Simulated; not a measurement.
**From HSE06 to G0W0: CdMoO4 (I4_1/a)**

Aim: the quasiparticle gap of CdMoO4 (I4_1/a), starting from HSE06.

Main program and level: unnamed code; HSE06, then G0W0 on it, plane waves, PAW.

## Step 1: Set-up

The structure is tetragonal, space group I4_1/a (No. 88). Conventional cell: a = 5.156 Å, b = 5.156 Å, c = 11.196 Å, α = 90.00°, β = 90.00°, γ = 90.00°. Nearest to Cd lie 8 O at 2.40 to 2.41 Å. Nearest to Mo lie 4 O at 1.78 Å. O has 1 Mo at 1.78 Å and 2 Cd at 2.40 to 2.41 Å nearest. Farther neighbours and most contacts between anions are not listed.

Coordinates:

```cif
data_structure
_symmetry_space_group_name_H-M 'P 1'
_symmetry_Int_Tables_number 1
_cell_length_a 6.6806
_cell_length_b 6.6806
_cell_length_c 6.6806
_cell_angle_alpha 134.601
_cell_angle_beta 134.601
_cell_angle_gamma 66.150
_cell_volume 148.82
loop_
_atom_site_label
_atom_site_type_symbol
_atom_site_fract_x
_atom_site_fract_y
_atom_site_fract_z
_atom_site_occupancy
Cd1 Cd 0.75000 0.25000 0.50000 1
Cd2 Cd 0.00000 0.00000 0.00000 1
Mo3 Mo 0.25000 0.75000 0.50000 1
Mo4 Mo 0.50000 0.50000 0.00000 1
O5 O 0.00696 0.90732 0.58728 1
O6 O 0.65732 0.57004 0.40036 1
O7 O 0.32004 0.41968 0.41272 1
O8 O 0.16968 0.25696 0.59964 1
O9 O 0.74304 0.34268 0.91272 1
O10 O 0.09268 0.67996 0.09964 1
O11 O 0.42996 0.83032 0.08728 1
O12 O 0.58032 0.99304 0.90036 1
```

Geometry: measured cell, ions relaxed with LDA. The runs that relaxed it are not among those shown. The default PAW set here is soft_2. Its files were made with PBE.

## Step 2: HSE06 levels on the mesh and at listed points

HSE06 mixes in a quarter of exact exchange at short range.

This step: DFT, HSE06, plane waves, PAW.

input.yaml

```yaml
crystal:
  lattice:
    - [-2.578, 2.578, 5.598]
    - [2.578, -2.578, 5.598]
    - [2.578, 2.578, -5.598]
  atoms:
    - { symbol: Cd, position: [0.75, 0.25, 0.5] }
    - { symbol: Cd, position: [0.0, 0.0, 0.0] }
    - { symbol: Mo, position: [0.25, 0.75, 0.5] }
    - { symbol: Mo, position: [0.5, 0.5, 0.0] }
    - { symbol: O, position: [0.0069584136, 0.907320453, 0.5872757431] }
    - { symbol: O, position: [0.657320453, 0.57004471, 0.4003620394] }
    - { symbol: O, position: [0.32004471, 0.4196826705, 0.4127242569] }
    - { symbol: O, position: [0.1696826705, 0.2569584136, 0.5996379606] }
    - { symbol: O, position: [0.7430415864, 0.342679547, 0.9127242569] }
    - { symbol: O, position: [0.092679547, 0.67995529, 0.0996379606] }
    - { symbol: O, position: [0.42995529, 0.8303173295, 0.0872757431] }
    - { symbol: O, position: [0.5803173295, 0.9930415864, 0.9003620394] }
kpoints:
  mp_grid: { grid: [4, 4, 4] }
  band_path:
    path:
      - [0.0, 0.0, 0.0]
      - [0.0, 0.0, 0.5]
      - [0.25, 0.25, 0.25]
      - [0.0, 0.5, 0.0]
      - [0.5, 0.5, -0.5]
      - [0.30302004, 0.69697996, -0.30302004]
      - [-0.30302004, 0.30302004, 0.30302004]
      - [-0.10604008, 0.10604008, 0.5]
      - [0.0, 0.0, 0.1]
      - [0.25, 0.25, -0.25]
      - [0.15, 0.15, -0.15]
    npoints: 1
hamiltonian:
  xc: hse06
scf:
  occupations: { method: fixed }
  n_extra_bands: 8
output:
  eigenvalues: true
  write_density: true
  write_potential: true
  elf: true
  volumetric_format: npy
```

Launch:

```sh
$ dft run input.yaml --threads 3 --pin off --max-ram 92160MiB --backend cuda --events-out ev --progress --plain --runs-dir out --devices 1 --max-vram 13GiB
```

Numbers of over 12 decimals in the logs are rounded to 6 here.

Output:

```text
scf.n_extra_bands = 8 over 58 filled bands (N_el = 116.0): the run solves 66 bands
GPUs: using 1 of 1 available (devices: 1).
Engine: dft, x86_64-unknown-linux-gnu
Pseudopotentials: kind: paw
Pseudopotential: Cd, paw, valence charge 20, recommended cutoff 420 eV (normal), Cd.paw
Pseudopotential: Mo, paw, valence charge 14, recommended cutoff 420 eV (normal), Mo.paw
Pseudopotential: O, paw, valence charge 6, recommended cutoff 420 eV (normal), O.paw
Functional definition: HSE06
  parameter a = 0.25
  parameter omega = 0.11/bohr
  exchange = pbe_x - a*pbe_x_sr(omega) + a*exact_x_sr(omega)
  correlation = pbe_c
davidson cushion auto → on  (no smearing: the cushion is to keep the highest requested band from converging to the state above it; pin scf.eigensolver.cushion to override)
device memory: the entry about to start is reckoned to put 4.2 GiB on a device that reports 51.0 GiB free (of which the cap on the GPU budget leaves the run 13.0 GiB)
GPU FFT provider: cuFFT
GPU libraries: cuBLAS 13.8.2, cuFFT 12.4.0, cuSOLVER 12.3.4
Crystal: 12 atoms, lattice volume = 148.819 Å³
Basis set: ecut = 420 eV, 2899 PW (Γ)
Bands: 66, of which v1, the nominal top of the filled ones, is band 58 counted from 1 (57 counted from 0)
Symmetry: 8 space group operations
Space group: I41/a (ITA 88), of the structure as read, at distance tolerance 5.3e-5 Å
k-points: 14 of 64
Non-local potential: Cd, projectors of the file, l = 0: 3, l = 1: 2, l = 2: 2, l = 3: 1
Non-local potential: Mo, projectors of the file, l = 0: 3, l = 1: 2, l = 2: 2, l = 3: 1
Non-local potential: O, projectors of the file, l = 0: 2, l = 1: 2, l = 2: 1
PAW form: soft (Blöchl's): semilocal exchange-correlation on the pseudo side does not see the compensation charge
PAW frozen core: Cd, regenerated for the run's functional, and the local potential with it (the file was generated under x = pbe(κ = 0.804, μ = 0.219515), c = pbe(β = 0.066725))
PAW frozen core: Mo, regenerated for the run's functional, and the local potential with it (the file was generated under x = pbe(κ = 0.804, μ = 0.219515), c = pbe(β = 0.066725))
PAW frozen core: O, regenerated for the run's functional, and the local potential with it (the file was generated under x = pbe(κ = 0.804, μ = 0.219515), c = pbe(β = 0.066725))
PAW one-centre angular grid: Cd, 590 points (default); XC on 64 Gauss nodes
PAW one-centre angular grid: Mo, 590 points (default); XC on 64 Gauss nodes
PAW one-centre angular grid: O, 110 points (default); XC on 96 Gauss nodes
Initial density: superposition of atomic densities (neutral atoms: chi_scale 0, normalization atom), corrected by the library's trained network
Initial wavefunctions: pseudopotential atomic-orbital guess
GPU buffer pool allocated for 91125 grid points (all kernels)
GPU transforms: local potential and band sums: pruned to the plane-wave sphere, on 45×45×45
Functional: x = pbe(κ = 0.804, μ = 0.219515), c = pbe(β = 0.066725), warm-up for x = pbe(κ = 0.804, μ = 0.219515) + 0.25 (exact − pbe) at short range (hse, ω = 0.207870 Å⁻¹), c = pbe(β = 0.066725); HSE06 as pw.x's `hse` composes it (authors' and Libxc's form: `xc: wpbeh`)
SCF iter   1: F=—  HF=-30961.372334 eV  |F-HF|=—  |Δ(HF+E_count)|=         —  Δρ=2.90e-3  dr2=9.89e-3  ethr=1.77e-3  ⟨swp⟩=5.9  Hψ=4067  notcnv=0
preconditioner: auto → none  [insulator: Δε(μ)=2.447 eV  Ē_g=10.545 eV  n_scr=36 (ndim 8)  ℏωp=27.9 eV  f_vac=0.048]
SCF iter   2: F=—  HF=-30961.379849 eV  |F-HF|=—  |Δ(HF+E_count)|=   7.52e-3  Δρ=3.35e-3  dr2=2.31e-2  ethr=8.53e-6  ⟨swp⟩=4.1  Hψ=3241  notcnv=0
iter 3 solved again at ethr=5.99e-7 eV; its pass at ethr=8.53e-6 eV (dr2=6.94e-4 eV) is discarded
SCF iter   3: F=—  HF=-30961.376278 eV  |F-HF|=—  |Δ(HF+E_count)|=   3.57e-3  Δρ=8.61e-4  dr2=6.97e-4  ethr=5.99e-7  ⟨swp⟩=2.3  Hψ=4453  notcnv=0
SCF iter   4: F=-30961.376583 eV  HF=-30961.376525 eV  |F-HF|=5.79e-5  |Δ(HF+E_count)|=   2.48e-4  Δρ=2.96e-4  dr2=4.01e-5  ethr=5.99e-7  ⟨swp⟩=3.0  Hψ=2134  notcnv=0
SCF 1 stopped early in 4 iterations: F = -30961.376583 eV  dr2 = 4.01e-5
  greatest PAW one-centre occupation: 1.000 electrons in one spin orbital (limit 2), on the Cd atom at site 1 (counted from 0), in its partial waves of l = 1
device memory: the entry about to start is reckoned to put 5.0 GiB (of the 5.1 GiB reckoned in all, the device holds 0.1 GiB already) on a device that reports 50.5 GiB free (of which the cap on the GPU budget leaves the run 12.9 GiB)
GPU FFT provider: cuFFT
GPU libraries: cuBLAS 13.8.2, cuFFT 12.4.0, cuSOLVER 12.3.4
Initial density: handed on by an earlier stage of this run
Initial wavefunctions: those handed on with the density
GPU buffer pool allocated for 91125 grid points (all kernels)
GPU transforms: local potential and band sums: pruned to the plane-wave sphere, on 45×45×45
Functional: x = pbe(κ = 0.804, μ = 0.219515) + 0.25 (exact − pbe) at short range (hse, ω = 0.207870 Å⁻¹), c = pbe(β = 0.066725); HSE06 as pw.x's `hse` composes it (authors' and Libxc's form: `xc: wpbeh`)
Exchange kernel: α = 0.2500, screened, ω = 0.2079 Å⁻¹, Wigner–Seitz truncation, v(0) = 1046.1460 eV·Å³, q-mesh 4×4×4, nearest image of the exchange supercell L = 20.62 Å, pair-density grid 32×32×32, without the augmentation charges, whose exchange is taken in its separable form by FFT convolution over the k-point mesh (sized by the pseudopotential files, 40×40×25 at the most), smooth part of the exact exchange by density-matrix convolution in up to 4.78 GiB of GPU memory as planned if the GPU has room (build and FFT work areas not counted)
Frozen-core exchange: fock
SCF iter   1: F=—  HF=-30970.316880 eV  |F-HF|=—  |Δ(HF+E_count)|=         —  Δρ=1.99e-2  dr2=1.03e0  ethr=3.46e-7  ⟨swp⟩=6.9  Hψ=5022  notcnv=0
preconditioner: auto → none  [insulator: Δε(μ)=4.166 eV  Ē_g=12.916 eV  n_scr=36 (ndim 8)  ℏωp=27.9 eV  f_vac=0.049]
SCF iter   2: F=—  HF=-30970.364823 eV  |F-HF|=—  |Δ(HF+E_count)|=   4.79e-2  Δρ=2.49e-2  dr2=1.39e0  ethr=3.46e-7  ⟨swp⟩=6.0  Hψ=4878  notcnv=0
SCF iter   3: F=—  HF=-30970.099901 eV  |F-HF|=—  |Δ(HF+E_count)|=   2.65e-1  Δρ=5.09e-3  dr2=2.44e-2  ethr=3.46e-7  ⟨swp⟩=5.5  Hψ=4340  notcnv=0
SCF iter   4: F=—  HF=-30970.156944 eV  |F-HF|=—  |Δ(HF+E_count)|=   5.70e-2  Δρ=1.96e-3  dr2=4.73e-3  ethr=3.46e-7  ⟨swp⟩=4.0  Hψ=3773  notcnv=0
SCF iter   5: F=—  HF=-30970.155879 eV  |F-HF|=—  |Δ(HF+E_count)|=   1.07e-3  Δρ=4.56e-4  dr2=4.92e-4  ethr=3.46e-7  ⟨swp⟩=3.1  Hψ=2969  notcnv=0
SCF iter   6: F=—  HF=-30970.158117 eV  |F-HF|=—  |Δ(HF+E_count)|=   2.24e-3  Δρ=6.85e-4  dr2=8.38e-4  ethr=1.34e-7  ⟨swp⟩=3.9  Hψ=2765  notcnv=0
SCF iter   7: F=-30970.157925 eV  HF=-30970.157939 eV  |F-HF|=1.45e-5  |Δ(HF+E_count)|=   1.78e-4  Δρ=8.52e-5  dr2=3.62e-5  ethr=1.34e-7  ⟨swp⟩=3.0  Hψ=2603  notcnv=0
SCF 2 stopped early in 7 iterations: F = -30970.157925 eV  dr2 = 3.62e-5
  greatest PAW one-centre occupation: 1.001 electrons in one spin orbital (limit 2), on the Cd atom at site 1 (counted from 0), in its partial waves of l = 1
hybrid outer 1: dexx = +7.372e-2 eV, tail = 2.37e-4 eV
GPU FFT provider: cuFFT
GPU libraries: cuBLAS 13.8.2, cuFFT 12.4.0, cuSOLVER 12.3.4
GPU buffer pool allocated for 91125 grid points (all kernels)
GPU transforms: local potential and band sums: pruned to the plane-wave sphere, on 45×45×45
Exchange kernel: α = 0.2500, screened, ω = 0.2079 Å⁻¹, Wigner–Seitz truncation, v(0) = 1046.1460 eV·Å³, q-mesh 4×4×4, nearest image of the exchange supercell L = 20.62 Å, pair-density grid 32×32×32, without the augmentation charges, whose exchange is taken in its separable form by FFT convolution over the k-point mesh (sized by the pseudopotential files, 40×40×25 at the most), smooth part of the exact exchange by density-matrix convolution in up to 4.78 GiB of GPU memory as planned if the GPU has room (build and FFT work areas not counted)
Frozen-core exchange: fock
SCF iter   1: F=—  HF=-30970.157409 eV  |F-HF|=—  |Δ(HF+E_count)|=         —  Δρ=1.65e-4  dr2=5.36e-5  ethr=1.02e-6  ⟨swp⟩=3.2  Hψ=2227  notcnv=0
preconditioner: auto → none  [insulator: Δε(μ)=3.847 eV  Ē_g=12.613 eV  n_scr=36 (ndim 8)  ℏωp=27.9 eV  f_vac=0.053]
iter 2 solved again at ethr=4.48e-10 eV; its pass at ethr=4.25e-8 eV (dr2=5.20e-7 eV) is discarded
SCF iter   2: F=—  HF=-30970.157399 eV  |F-HF|=—  |Δ(HF+E_count)|=   9.96e-6  Δρ=3.46e-5  dr2=9.32e-7  ethr=4.48e-10  ⟨swp⟩=3.9  Hψ=4867  notcnv=0
SCF iter   3: F=—  HF=-30970.157401 eV  |F-HF|=—  |Δ(HF+E_count)|=   2.31e-6  Δρ=1.15e-5  dr2=1.35e-7  ethr=4.48e-10  ⟨swp⟩=5.1  Hψ=2874  notcnv=0  defer=4
SCF iter   4: F=-30970.157401 eV  HF=-30970.157401 eV  |F-HF|=1.95e-8  |Δ(HF+E_count)|=   3.44e-8  Δρ=4.38e-6  dr2=2.79e-8  ethr=8.55e-11  ⟨swp⟩=3.4  Hψ=2707  notcnv=0
SCF 3 converged in 4 iterations: F = -30970.157401 eV  dr2 = 2.79e-8
hybrid outer 2: dexx = +3.654e-6 eV, tail = 1.52e-7 eV, Δε = 4.83e-3 eV (about 1.50e-4 eV left of the loop's levels)
device memory: the entry about to start is reckoned to put 1.4 GiB on a device that reports 53.0 GiB free (of which the cap on the GPU budget leaves the run 13.0 GiB)
NSCF: frozen V_eff on 11 k-points
hybrid SCF converged: 2 outer / 11 inner (+4 warm-up), last move |dexx| = 3.65e-6 eV, tail = 1.52e-7 eV
Stability not checked: this state was not tested for a lower state beside it, because the functional holds exact exchange (a hybrid, or Hartree-Fock), whose exchange loop this test does not read (fock_operator; see scf.lower_state_search)
Free energy (F): -30970.157402 eV
Frozen-core exchange: fock
Harris-Foulkes:  -30970.157402 eV  (|F-HF|=1.95e-8)
Internal energy: -30970.157402 eV  (E = F + TS)
E sigma→0 (E₀):  -30970.157402 eV
Fermi energy:    7.796883 eV
--- Per-component energies (eV) ---
  E_band       = -1537.456160
  E_kinetic    = 3291.139928
  E_local      = -11374.380550  (includes V_loc(G=0)·N_el)
  E_nonlocal   = 726.326291
  E_hartree    = 4700.610493
  E_xc         = -1044.035866
  E_vxc        = -1306.154779  (∫ρ·V_xc dr)
  E_exx        = -413.809803  (= α·E_x^exact, valence–valence)
  E_paw        = -15693.514965  (= ΣΔE_a)
  E_vpaw       = -1448.005184  (= ΣTr[D̂ρ^β])
  E_aug_tail   = 0.019509  (compensation charges beyond the density's cutoff)
  E_ewald      = -11160.216658
  E_core_change = -2.295779  (= ΣΔE_core)
  E_smearing   = -0.000000  (= −TS)
  E_closure    = -0.000000  (closes the sum)
  Σ components = -30970.157402   (vs F -30970.157402, Δ=0.00e0)
--- Band table (eV; the first three rows and the last of 14) ---
  k-point 0: bands = [... 54 lower, 7.2348, 7.5543, 7.7969, 7.7969, 11.6628, 12.8678, 13.2716, 13.2984, ... 4 higher]
  k-point 1: bands = [... 54 lower, 7.2127, 7.3078, 7.3449, 7.7311, 12.3547, 13.0639, 13.1988, 13.3206, ... 4 higher]
  k-point 2: bands = [... 54 lower, 7.1949, 7.1949, 7.2695, 7.2695, 13.1039, 13.1039, 13.2859, 13.2859, ... 4 higher]
  k-point 13: bands = [... 54 lower, 7.5784, 7.5784, 7.6919, 7.6919, 11.9298, 11.9298, 13.2557, 13.2557, ... 4 higher]
```

It took 51 s on 1 × NVIDIA H100 80GB HBM3 (shared by 6 runs) with 3 threads of AMD EPYC 7R13 (Zen 3), shared host; peak memory 1.9 GiB.

This step gave:

```yaml
gap: 3.835 eV
valence_top_at: k = (0.000, 0.000, 0.100)
conduction_bottom_at: k = (0.250, 0.250, -0.250)
least_direct_gap: 3.866 eV
exact_exchange_fraction: 0.25
```

Over mesh and listed points the gap is 3.835 eV, from k = (0.000, 0.000, 0.100) to k = (0.250, 0.250, -0.250). The least direct gap found is 3.866 eV, at k = Γ. On the 4×4×4 mesh alone the same run gives 3.844 eV, so that mesh misses an edge of HSE06: 3.844 − 3.835 = +0.009 eV.

Valence density in the ac plane of the conventional cell at fractional y = 0.000, with atoms of Cd and Mo within 0.2 Å of it. It is the smooth field of the valence electrons, not physical close to the nuclei.

Values in e/Å³, 24 rows by 14 columns, each cell a mean:
```
15  7  1  0  0  0  0  0  0  0  0  1  4 12
 3  1  0  0  0  0  0  0  0  0  0  0  1  2
 0  0  0  0  0  0  0  0  0  0  0  0  0  0
 0  0  0  0  0  0  0  0  0  0  0  0  0  0
 0  0  0  0  0  1  5  6  3  1  0  0  0  0
 0  0  0  0  1  5 16 21  9  2  0  0  0  0
 0  0  0  0  1  4 12 16  7  1  0  0  0  0
 0  0  0  0  0  1  2  3  1  0  0  0  0  0
 0  0  0  0  0  0  0  0  0  0  0  0  0  0
 0  0  1  1  0  0  0  0  0  0  1  1  0  0
 3  2  1  1  0  0  0  0  0  0  1  1  1  3
 6  5  1  0  0  0  0  0  0  0  0  1  3  6
 6  4  1  0  0  0  0  0  0  0  0  0  2  5
 2  1  0  0  0  0  0  0  0  0  0  0  1  2
 0  0  0  0  0  0  0  0  0  0  0  0  0  0
 0  0  0  0  0  0  0  0  0  0  0  0  0  0
 0  0  0  0  0  1  3  3  2  1  0  0  0  0
 0  0  0  0  1  3  6  6  5  1  0  0  0  0
 0  0  0  0  1  3  5  6  4  1  0  0  0  0
 0  0  0  1  1  1  2  2  1  1  1  0  0  0
 0  0  0  1  1  0  0  0  0  0  1  0  0  0
 0  0  0  0  0  0  0  0  0  0  0  0  0  0
 6  3  1  0  0  0  0  0  0  0  0  0  1  5
21  9  2  0  0  0  0  0  0  0  0  1  5 16
```
Columns run along a (5.2 Å), rows up along c (11.2 Å), edges of the conventional cell, whose origin can differ from the input's. Atoms in or near the plane, at fractional coordinates: Cd at (0.50, 0.75), Cd at (0.00, 0.00), Mo at (0.50, 0.25), Mo at (0.00, 0.50).

ELF in the ac plane of the conventional cell at fractional y = 0.000, with atoms of Cd and Mo within 0.2 Å of it. It is the smooth field of the valence electrons, not physical close to the nuclei.

Ten even steps from '_' (0.01) to '@' (0.80), each cell a mean:
```
%%**--..______________::++##
==--..__________________::==
..__________________________
__________........__________
________..--++**==::________
________::++%%@@##--..______
________::++##%%**--..______
____......::====--......____
__::==++==..__....--++++--..
::--**%%%%==..__::##%%##==::
##++==####++..__--##%%++==##
**%%==----::____..------####
##%%==..______________::##%%
++==::..______________..--++
......________________......
________..............______
________..==####**::..______
____....::####**%%==....____
__::==++--**%%####====++--__
__--##%%**==++++==++%%%%++..
__::**%%##==....--**%%##--__
......----::____..----::....
**==::________________..--++
@@##==..______________::++%%
```
Columns run along a (5.2 Å), rows up along c (11.2 Å), edges of the conventional cell, whose origin can differ from the input's. Atoms in or near the plane, at fractional coordinates: Cd at (0.50, 0.75), Cd at (0.00, 0.00), Mo at (0.50, 0.25), Mo at (0.00, 0.50).

(Part 1 of 2 ends here.)

[Paths, hosts, dates, memory and timing lines, banners, echoed tables and standing remarks are left out of the program output.]

[Logs are printed without paths, hosts, clocks, repeated set-up lines and the standing remarks that a program may print on its own settings, such as how far it seeks lower states.]

[Runs of the session that timed out or met a known fault of the program may be left out.]

[Cells called generated may have been cut or substituted from an entry of the Crystallography Open Database or the Materials Project.]

[Hosts, paths, dates, database ids (printed as entryN), source tags and the programs' standing remarks are cut or masked in the printed files.]

[Where an RPA ε∞ is given, it is that of the G0W0 mesh and is not shown converged in it. Names of k-points follow the symmetry that the program found, which can be lower than the space group named. Band edges on a path are those of the sampled points; other points can move an edge, and change direct to indirect where valleys lie close.]

[Hybrid gaps are those of their k-mesh and are not shown converged in it.]
